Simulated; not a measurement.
# BaF2 (Frankdicksonite): what the settings do to the optical spectrum

Settings are changed, step by step, from a base run on BaF2 (Frankdicksonite).

Main program and level: unnamed code; DFT, PBE, plane-wave PAW, default files, scalar-relativistic, independent-particle optical response without local fields.

Report form: the programs' logs are mostly left out.

## 1. Set-up

Symmetry: Fm-3m, No. 225, cubic system. The conventional cell has a = 6.200 Å, b = 6.200 Å, c = 6.200 Å, α = 90.00°, β = 90.00°, γ = 90.00°. Nearest to Ba lie 8 F at 2.68 Å. Nearest to F lie 4 Ba at 2.68 Å. Farther neighbours and most contacts between anions are not listed.

## 2. Spectrum

With the density converged, the vertical transitions are summed over the zone.

Contents of input.yaml:

```yaml
crystal:
  lattice:
    - [0.0, 3.10005, 3.10005]
    - [3.10005, 0.0, 3.10005]
    - [3.10005, 3.10005, 0.0]
  atoms:
    - { symbol: Ba, position: [0.0, 0.0, 0.0] }
    - { symbol: F, position: [0.75, 0.75, 0.75] }
    - { symbol: F, position: [0.25, 0.25, 0.25] }
kpoints:
  mp_grid: { grid: [7, 7, 7] }
scf:
  occupations: { method: fixed }
hamiltonian:
  xc: pbe
  pseudopotentials: { kind: paw }
output:
  optics:
    e_range: [0, 14]
    de: 0.05
    sigma: 0.1
    nscf_kmesh: { grid: [6, 6, 6] }
    bands: { spectra_wanted_up_to: 14 }
```

Started as:

```console
> dft run input.yaml --threads 4 --pin off --max-ram 8192MiB --backend cpu --events-out ev --progress --plain --runs-dir out
```

The job ended after 3.8 s (4 threads of Intel Xeon 6975P-C (Granite Rapids), shared host; peak memory 0.7 GiB; 14 s of CPU time).

Read-outs, printed or worked out from the files:

* electronic dielectric constant ε∞, mean over x, y and z (by symmetry where fewer were run): 2.517
* absorption onset, first axis (α over 10⁴ cm⁻¹, or the direct gap if that lies higher): 6.926 eV
* main peak of Im epsilon, first axis: 9.842 eV
* least direct gap on the mesh: 6.926 eV
* bands summed: 29
* spectra valid up to: 17.31 eV
* program's estimate of the k-sum error in Im epsilon: 0.14 %
* electrons in the f-sum: 11.36

The Im ε, any direction has structure finer than the step of the table below, so its rows give means over 0.5 eV, whole bins alone (the curve runs from 0 to 14 eV). Peaks (eV: height): 8.90: 2.01, 9.85: 5.22, 11.85: 3.66, 12.75: 2.53.

Table of Im ε, any direction by photon energy; means over each step:

photon energy (eV), Im ε, any direction and a bar:
```
      6.5       0.00 
      7.0       0.13 #
      7.5       0.43 ###
      8.0       0.86 ######
      8.5       0.99 #######
      9.0       1.54 ###########
      9.5       3.31 #######################
     10.0       4.28 ##############################
     10.5       3.65 ##########################
     11.0       2.27 ################
     11.5       1.51 ###########
     12.0       2.60 ##################
     12.5       1.96 ##############
     13.0       1.87 #############
     13.5       1.10 ########
```

## 3. Scissors of 0.4 eV

The gap is opened by hand; the transitions move up and the static response falls.

Changes to input.yaml since step 2:

```diff
@@ -21,2 +21,3 @@
     sigma: 0.1
+    scissors: 0.4
     nscf_kmesh: { grid: [6, 6, 6] }
```

Elapsed: 3.8 s, on 4 threads; peak memory 0.74 GiB.

This step gave:

* electronic dielectric constant ε∞, mean over x, y and z (by symmetry where fewer were run): 2.472
* absorption onset, first axis (α over 10⁴ cm⁻¹, or the direct gap if that lies higher): 7.326 eV
* main peak of Im epsilon, first axis: 10.24 eV
* least direct gap on the mesh: 7.326 eV
* spectra valid up to: 17.71 eV

The Im ε has structure finer than the step of the table below, so its rows give means over 0.5 eV, whole bins alone (the curve runs from 0 to 14 eV). Peaks (eV: height): base run 8.90: 2.01, 9.85: 5.22, 11.85: 3.66, 12.75: 2.53; scissors of 0.4 eV 9.30: 2.01, 10.25: 5.22, 12.25: 3.66, 13.15: 2.53.

The runs together. The Im ε by photon energy; means over each step:

```csv
photon energy (eV),base run,scissors of 0.4 eV
6.5,2.7e-5,0
7.0,0.133,9.9e-4
7.5,0.427,0.195
8.0,0.860,0.497
8.5,0.994,0.932
9.0,1.54,1.10
9.5,3.31,1.58
10.0,4.28,3.98
10.5,3.65,4.01
11.0,2.27,3.47
11.5,1.51,1.98
12.0,2.60,1.93
12.5,1.96,2.19
13.0,1.87,2.18
13.5,1.10,1.65
```

ε∞ goes from 2.52 to 2.47, the least direct gap goes from 6.93 to 7.33 eV, the onset goes from 6.93 to 7.33 eV and the main peak goes from 9.84 to 10.2 eV, at about the same cost.

## 4. Scissors of 0.8 eV

A scissors shift moves all empty bands up rigidly, as a cheap stand-in for the quasiparticle correction.

Changes to input.yaml since step 3:

```diff
@@ -21,3 +21,3 @@
     sigma: 0.1
-    scissors: 0.4
+    scissors: 0.8
     nscf_kmesh: { grid: [6, 6, 6] }
```

It took 3.6 s on 4 threads; peak memory 0.74 GiB.

This step gave:

```
electronic dielectric constant ε∞, mean over x, y and z (by symmetry where fewer were run) : 2.431
absorption onset, first axis (α over 10⁴ cm⁻¹, or the direct gap if that lies higher)      : 7.726 eV
main peak of Im epsilon, first axis                                                        : 10.64 eV
least direct gap on the mesh                                                               : 7.726 eV
bands summed                                                                               : 28
spectra valid up to                                                                        : 16.56 eV
electrons in the f-sum                                                                     : 11.01
```

The Im ε has structure finer than the step of the table below, so its rows give means over 0.25 eV, whole bins alone (the curve runs from 0 to 14 eV). Peaks (eV: height): base run 8.900: 2.01, 9.850: 5.22, 11.850: 3.66, 12.750: 2.53; scissors of 0.8 eV 9.700: 2.01, 10.650: 5.22, 12.650: 3.66, 13.550: 2.53.

The runs together. The Im ε by photon energy; means over each step:

```csv
photon energy (eV),base run,scissors of 0.8 eV
6.50,0,0
6.75,0.00454,0
7.00,0.129,0
7.25,0.293,0
7.50,0.411,0.00120
7.75,0.624,0.0899
8.00,0.880,0.269
8.25,1.01,0.382
8.50,1.01,0.577
8.75,1.28,0.832
9.00,1.63,0.998
9.25,1.58,1.03
9.50,3.42,1.09
9.75,4.80,1.73
10.00,4.29,1.40
10.25,3.61,3.08
10.50,3.69,4.56
10.75,3.11,4.61
11.00,2.19,3.55
11.25,1.63,3.76
11.50,1.17,3.30
11.75,2.92,2.29
12.00,2.64,1.82
12.25,1.54,1.09
12.50,1.97,2.53
12.75,2.46,2.95
13.00,1.84,1.65
13.25,1.36,1.79
13.50,1.11,2.46
13.75,0.733,2.02
```

ε∞ goes from 2.52 to 2.43, the least direct gap goes from 6.93 to 7.73 eV, the onset goes from 6.93 to 7.73 eV and the main peak goes from 9.84 to 10.6 eV, at about the same cost.

## 5. Scissors of 1.2 eV

Changes to input.yaml since step 4:

```diff
@@ -21,3 +21,3 @@
     sigma: 0.1
-    scissors: 0.8
+    scissors: 1.2
     nscf_kmesh: { grid: [6, 6, 6] }
```

It took 3.8 s on 4 threads; peak memory 0.74 GiB.

This step gave:

| Item | Value |
| --- | --- |
| electronic dielectric constant ε∞, mean over x, y and z (by symmetry where fewer were run) | 2.392 |
| absorption onset, first axis (α over 10⁴ cm⁻¹, or the direct gap if that lies higher) | 8.126 eV |
| main peak of Im epsilon, first axis | 11.04 eV |
| least direct gap on the mesh | 8.126 eV |
| spectra valid up to | 16.96 eV |

The Im ε has structure finer than the step of the table below, so its rows give means over 0.25 eV, whole bins alone (the curve runs from 0 to 14 eV). Peaks (eV: height): base run 8.900: 2.01, 9.850: 5.22, 11.850: 3.66, 12.750: 2.53; scissors of 1.2 eV 10.100: 2.01, 11.050: 5.22, 13.050: 3.66.

The runs together. The Im ε by photon energy; means over each step:

| photon energy (eV) | base run | scissors of 1.2 eV |
| --- | --- | --- |
| 6.50 | 0 | 0 |
| 6.75 | 0.00454 | 0 |
| 7.00 | 0.129 | 0 |
| 7.25 | 0.293 | 0 |
| 7.50 | 0.411 | 0 |
| 7.75 | 0.624 | 0 |
| 8.00 | 0.880 | 0.0131 |
| 8.25 | 1.01 | 0.170 |
| 8.50 | 1.01 | 0.315 |
| 8.75 | 1.28 | 0.447 |
| 9.00 | 1.63 | 0.673 |
| 9.25 | 1.58 | 0.922 |
| 9.50 | 3.42 | 1.02 |
| 9.75 | 4.80 | 0.978 |
| 10.00 | 4.29 | 1.49 |
| 10.25 | 3.61 | 1.49 |
| 10.50 | 3.69 | 1.88 |
| 10.75 | 3.11 | 3.72 |
| 11.00 | 2.19 | 4.96 |
| 11.25 | 1.63 | 3.97 |
| 11.50 | 1.17 | 3.70 |
| 11.75 | 2.92 | 3.62 |
| 12.00 | 2.64 | 2.87 |
| 12.25 | 1.54 | 2.13 |
| 12.50 | 1.97 | 1.43 |
| 12.75 | 2.46 | 1.37 |
| 13.00 | 1.84 | 3.20 |
| 13.25 | 1.36 | 2.32 |
| 13.50 | 1.11 | 1.50 |
| 13.75 | 0.733 | 2.14 |

ε∞ goes from 2.52 to 2.39, the least direct gap goes from 6.93 to 8.13 eV, the onset goes from 6.93 to 8.13 eV and the main peak goes from 9.84 to 11.0 eV, at about the same cost.

## 6. Scissors of 1.6 eV

Changes to input.yaml since step 5:

```diff
@@ -21,3 +21,3 @@
     sigma: 0.1
-    scissors: 1.2
+    scissors: 1.6
     nscf_kmesh: { grid: [6, 6, 6] }
```

The job ended after 3.5 s (4 threads; peak memory 0.75 GiB).

This step gave:

```
electronic dielectric constant ε∞, mean over x, y and z (by symmetry where fewer were run) : 2.355
absorption onset, first axis (α over 10⁴ cm⁻¹, or the direct gap if that lies higher)      : 8.526 eV
main peak of Im epsilon, first axis                                                        : 11.44 eV
least direct gap on the mesh                                                               : 8.526 eV
bands summed                                                                               : 27
spectra valid up to                                                                        : 16.77 eV
program's estimate of the k-sum error in Im epsilon                                        : 0.15 %
electrons in the f-sum                                                                     : 10.69
```

The Im ε has structure finer than the step of the table below, so its rows give means over 0.5 eV, whole bins alone (the curve runs from 0 to 14 eV). Peaks (eV: height): base run 8.90: 2.01, 9.85: 5.22, 11.85: 3.66, 12.75: 2.53; scissors of 1.6 eV 10.50: 2.01, 11.45: 5.22, 13.45: 3.66.

The runs together. The Im ε by photon energy; means over each step:

```csv
photon energy (eV),base run,scissors of 1.6 eV
6.5,2.7e-5,0
7.0,0.133,0
7.5,0.427,0
8.0,0.860,0
8.5,0.994,0.0786
9.0,1.54,0.366
9.5,3.31,0.775
10.0,4.28,1.01
10.5,3.65,1.47
11.0,2.27,2.64
11.5,1.51,4.52
12.0,2.60,3.65
12.5,1.96,2.58
13.0,1.87,1.39
13.5,1.10,2.79
```

ε∞ goes from 2.52 to 2.35, the least direct gap goes from 6.93 to 8.53 eV, the onset goes from 6.93 to 8.53 eV and the main peak goes from 9.84 to 11.4 eV, at about the same cost.

## 7. Scissors of 2 eV

Changes to input.yaml since step 6:

```diff
@@ -21,3 +21,3 @@
     sigma: 0.1
-    scissors: 1.6
+    scissors: 2.0
     nscf_kmesh: { grid: [6, 6, 6] }
```

Elapsed: 3.4 s, on 4 threads; peak memory 0.71 GiB.

Numbers from this step:

```
electronic dielectric constant ε∞, mean over x, y and z (by symmetry where fewer were run) : 2.321
absorption onset, first axis (α over 10⁴ cm⁻¹, or the direct gap if that lies higher)      : 8.926 eV
main peak of Im epsilon, first axis                                                        : 11.84 eV
least direct gap on the mesh                                                               : 8.926 eV
bands summed                                                                               : 26
spectra valid up to                                                                        : 15.86 eV
electrons in the f-sum                                                                     : 10.36
```

The Im ε has structure finer than the step of the table below, so its rows give means over 0.5 eV, whole bins alone (the curve runs from 0 to 14 eV). Peaks (eV: height): base run 8.90: 2.01, 9.85: 5.22, 11.85: 3.66, 12.75: 2.53; scissors of 2 eV 10.90: 2.01, 11.85: 5.22, 13.85: 3.66.

The runs together. Table of Im ε by photon energy; means over each step:

```
photon energy (eV)  base run  scissors of 2 eV
               6.5    2.7e-5                 0
               7.0     0.133                 0
               7.5     0.427                 0
               8.0     0.860                 0
               8.5     0.994            2.8e-5
               9.0      1.54             0.133
               9.5      3.31             0.427
              10.0      4.28             0.860
              10.5      3.65             0.993
              11.0      2.27              1.54
              11.5      1.51              3.31
              12.0      2.60              4.28
              12.5      1.96              3.65
              13.0      1.87              2.27
              13.5      1.10              1.51
```

ε∞ goes from 2.52 to 2.32, the least direct gap goes from 6.93 to 8.93 eV, the onset goes from 6.93 to 8.93 eV and the main peak goes from 9.84 to 11.8 eV, at about the same cost.

## 8. The ladder

Times are for 4 threads of Intel Xeon 6975P-C (Granite Rapids), shared host. The runs compared:

| no. | run | absorption onset, first axis (α over 10⁴ cm⁻¹, or the direct gap if that lies higher) (eV) | electronic dielectric constant ε∞, mean over x, y and z (by symmetry where fewer were run) | main peak of Im epsilon, first axis (eV) | time | memory (GiB) |
| --- | --- | --- | --- | --- | --- | --- |
| 1 | spectrum | 6.926 | 2.517 | 9.842 | 3.8 s | 0.70 |
| 2 | scissors of 0.4 eV | 7.326 | 2.472 | 10.24 | 3.8 s | 0.74 |
| 3 | scissors of 0.8 eV | 7.726 | 2.431 | 10.64 | 3.6 s | 0.74 |
| 4 | scissors of 1.2 eV | 8.126 | 2.392 | 11.04 | 3.8 s | 0.74 |
| 5 | scissors of 1.6 eV | 8.526 | 2.355 | 11.44 | 3.5 s | 0.75 |
| 6 | scissors of 2 eV | 8.926 | 2.321 | 11.84 | 3.4 s | 0.71 |

## 9. What came out

```json
{
 "electronic dielectric constant ε∞, mean over x, y and z (by symmetry where fewer were run) (independent particles)": "2.52",
 "absorption onset, first axis (α over 10⁴ cm⁻¹, or the direct gap if that lies higher)": "6.93 eV",
 "main peak of Im epsilon, first axis": "9.84 eV"
}
```

In words: ε∞ moves most in “scissors of 2 eV” (-8 %), “scissors of 1.6 eV” (-6 %) and “scissors of 1.2 eV” (-5 %). Absorption passes 10⁴ cm⁻¹ from the direct gap on, 6.93 eV, in the ultraviolet, so the visible is passed. Across the runs of step 8 the absorption onset, first axis (α over 10⁴ cm⁻¹, or the direct gap if that lies higher) runs from 6.93 eV (spectrum) to 8.93 eV (scissors of 2 eV). Excitons and phonon-assisted transitions are missing, and so are local fields; PBE gaps are as a rule too small, which pulls the onset down and ε∞ up. In the base run ε includes the program's bounded estimate of what the bands above those summed add. Spin-orbit coupling is left out although heavy atoms are present.

[Logs are printed without paths, hosts, clocks, repeated set-up lines and the standing remarks that a program may print on its own settings, such as how far it seeks lower states.]

[Hosts, paths, dates, database ids (printed as entryN), source tags and the programs' standing remarks are cut or masked in the printed files.]
